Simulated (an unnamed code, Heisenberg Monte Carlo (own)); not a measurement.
# From J_ij to an ordering temperature, by hand: Cr4InCuSe8

The couplings of Cr4InCuSe8 come from one DFT run. What ordering temperature do they give in mean field, and can the program's values be reproduced by hand?

Main program and level: unnamed code; PBE with U = 3.5 eV on Cr d and U = 6 eV on Cu d; plane-wave spin-polarised DFT, collinear, default PAW files, exchange couplings from one run's states.

**1. The starting structure**

Symmetry: F-43m, No. 216, cubic system. The conventional cell has a = 10.639 Å, b = 10.639 Å, c = 10.639 Å, α = 90.00°, β = 90.00°, γ = 90.00°. Cr has 6 Se at 2.53 to 2.57 Å nearest. Nearest to In lie 4 Se at 2.56 Å. Nearest to Cu lie 4 Se at 2.45 Å. Nearest to Se lie 1 Cu at 2.45 Å and 3 Cr at 2.53 Å. Se has 1 In at 2.56 Å and 3 Cr at 2.57 Å nearest. Farther neighbours and most contacts between anions are not listed.

**2. What the run gave**

input.yaml

```yaml
crystal:
  lattice:
    - [0.0, 5.31937748, 5.31937748]
    - [5.31937748, 0.0, 5.31937748]
    - [5.31937748, 5.31937748, 0.0]
  atoms:
    - { symbol: Cr, position: [0.86132746, 0.37955751, 0.37955751], spin: 3.2 }
    - { symbol: Cr, position: [0.37955751, 0.37955751, 0.86132746], spin: 3.2 }
    - { symbol: Cr, position: [0.37955751, 0.37955751, 0.37955751], spin: 3.2 }
    - { symbol: Cr, position: [0.37955751, 0.86132746, 0.37955751], spin: 3.2 }
    - { symbol: In, position: [0.0, 0.0, 0.0] }
    - { symbol: Cu, position: [0.75, 0.75, 0.75] }
    - { symbol: Se, position: [0.6169255, 0.1492235, 0.6169255] }
    - { symbol: Se, position: [0.13913383, 0.13913383, 0.13913383] }
    - { symbol: Se, position: [0.13913383, 0.13913383, 0.58259851] }
    - { symbol: Se, position: [0.13913383, 0.58259851, 0.13913383] }
    - { symbol: Se, position: [0.1492235, 0.6169255, 0.6169255] }
    - { symbol: Se, position: [0.6169255, 0.6169255, 0.6169255] }
    - { symbol: Se, position: [0.58259851, 0.13913383, 0.13913383] }
    - { symbol: Se, position: [0.6169255, 0.6169255, 0.1492235] }
magnetization:
  spin_polarized: true
kpoints:
  mp_grid: { grid: [4, 4, 4] }
  band_path:
    path:
      - [0.0, 0.0, 0.0]
      - [-0.5, -0.5, 0.0]
      - [-0.375, -0.375, 0.25]
      - [-0.375, 0.0, 0.375]
      - [0.0, 0.0, 0.0]
      - [0.0, 0.0, 0.5]
      - [-0.5, -0.25, 0.25]
    npoints: 11
hamiltonian:
  xc: pbe
  hubbard:
    sites:
      - { species: Cr, l: d, u_eff: 3.5, starting_ns: occupation_matrices }
      - { species: Cu, l: d, u_eff: 6.0, starting_ns: occupation_matrices }
scf:
  occupations: { method: fermi_dirac, width: 0.05 }
  lower_state_search: "off"
output:
  write_bands: true
  eigenstates:
    nscf_kmesh: { grid: [6, 6, 6] }
    top_band: c216
    exchange_couplings: { magnetic: [{ species: Cr }] }
checkpoint:
  read: ground.run
```

Started as:

```sh
$ dft run input.yaml --threads 4 --pin off --max-ram 15360MiB --backend cpu --events-out ev --progress --plain --runs-dir out
```

Numbers of over 12 decimals in the logs are rounded to 6 here.

The log of the run:

```text
[...]
k-point 0 ↑: bands = [... 104 lower, 7.1905, 7.5567, 7.5567, 7.5567, 7.8963, 7.8963, 7.8963, 9.4412, ... 26 higher]
  k-point 1 ↑: bands = [... 104 lower, 7.2450, 7.5316, 7.6232, 7.6232, 7.9799, 7.9799, 8.0441, 8.5338, ... 26 higher]
  k-point 2 ↑: bands = [... 104 lower, 7.1099, 7.5369, 7.6539, 7.6539, 8.0114, 8.1987, 8.4400, 8.4400, ... 26 higher]
  k-point 7 ↓: bands = [... 104 lower, 12.2106, 12.4765, 12.5580, 12.5863, 12.6093, 12.7081, 12.7456, 12.8436, ... 26 higher]
Occupation matrices written to <dir>
[key lines of the parts left out:]
SCF converged after 13 iterations
Magnetization: 12.0008 μB (114.0004 up, 101.9996 down)
Free energy (F): -69485.539537 eV
Fermi energy:    9.523814 eV
```

It took 41 min on 4 threads of Arm Neoverse V2, shared host; peak memory 7.4 GiB; 2.8 h of CPU time.

This run about the ferromagnetic state, at constrained moments, gave the couplings below. The convention is E = −Σ J_ij e_i·e_j over ordered pairs of unit vectors, so every pair counts twice and J > 0 favours parallel moments. The Cr atoms that carry the moments see the same couplings, so one of them stands for all; s is +1 for neighbours whose moment is parallel in this state and −1 for opposed ones.

```
distance (Å)  neighbours z   s  J (meV)
        3.62             3  +1     11.9
        3.90             3  +1     4.87
        6.52            12  +1    0.133
        7.52             6  +1   -0.677
        7.52             6  +1   -0.875
        8.35             6  +1   -0.277
```

Shells beyond 8.35 Å are left out: from this cut on the running sum stays, over the next shells, within 2.5 % of the sum out to 11.3 Å, so closeness to the program's value is partly built in; the exercise shows the formula.

**3. Mean-field temperature**

In mean field each spin sees h = 2 J₀ m along its own direction, with J₀ = Σ z s J (the 2 comes from counting each pair twice). For classical unit spins m = coth x − 1/x with x = h/k_BT, which is x/3 for small x, so order sets in at k_BT = 2 J₀/3.

| distance (Å) | z × s × J | term (meV) | running J₀ (meV) | 2 J₀/3k_B (K) |
| --- | --- | --- | --- | --- |
| 3.62 | 3 × (+1) × (11.9) | 35.7 | 35.7 | 276 |
| 3.90 | 3 × (+1) × (4.87) | 14.6 | 50.3 | 389 |
| 6.52 | 12 × (+1) × (0.133) | 1.60 | 51.9 | 402 |
| 7.52 | 6 × (+1) × (-0.677) | -4.06 | 47.8 | 370 |
| 7.52 | 6 × (+1) × (-0.875) | -5.25 | 42.6 | 330 |
| 8.35 | 6 × (+1) × (-0.277) | -1.66 | 40.9 | 317 |

With k_B = 0.08617 meV/K: T = 2 × 40.93 / (3 × 0.08617) = 317 K. The program, summing all shells, gives 313 K.

**4. Outcome**

```json
{
  "J₀ from the table": "40.9 meV",
  "mean-field temperature by hand": "317 K",
  "mean-field temperature of the program": "313 K"
}
```

What this shows: The table gives J₀ = 40.9 meV and a mean-field temperature of 317 K, 1.0 % from the program's value. Summed by distance, the neighbours at 3.62 Å support the order most, with 35.7 meV. The negative terms, 3 of 6, work against the order and lower J₀ by 11.0 meV together. Fluctuations lower the estimate: 31.8 K by Tyablikov, 78.3 K by Monte Carlo (own code), smoothed heat-capacity peak and 88.0 K by its susceptibility peak, against 313 K in mean field.

What this leaves open: This exercise is set only for crystals whose listed pairs give the program's mean-field value within 4 %, so that agreement is no test of the method. Temperatures are for classical spins of fixed length. The cell is a computed entry of a database, at its computed volume; whether it is the phase that this substance takes at low temperature was not checked, so the results belong to this structure alone. The program's own search for lower states was off in the run that this rests on.

[Logs and program files are shortened in this print: banners, set-up blocks, solver, clock and traceback lines can be left out without a mark of their own.]

[Logs are printed without paths, hosts, clocks, repeated set-up lines and the standing remarks that a program may print on its own settings, such as how far it seeks lower states.]

[Hosts, paths, dates, database ids (printed as entryN), source tags and the programs' standing remarks are cut or masked in the printed files.]

[Where a cell is said to come from a database of computed structures, the database is the Materials Project.]
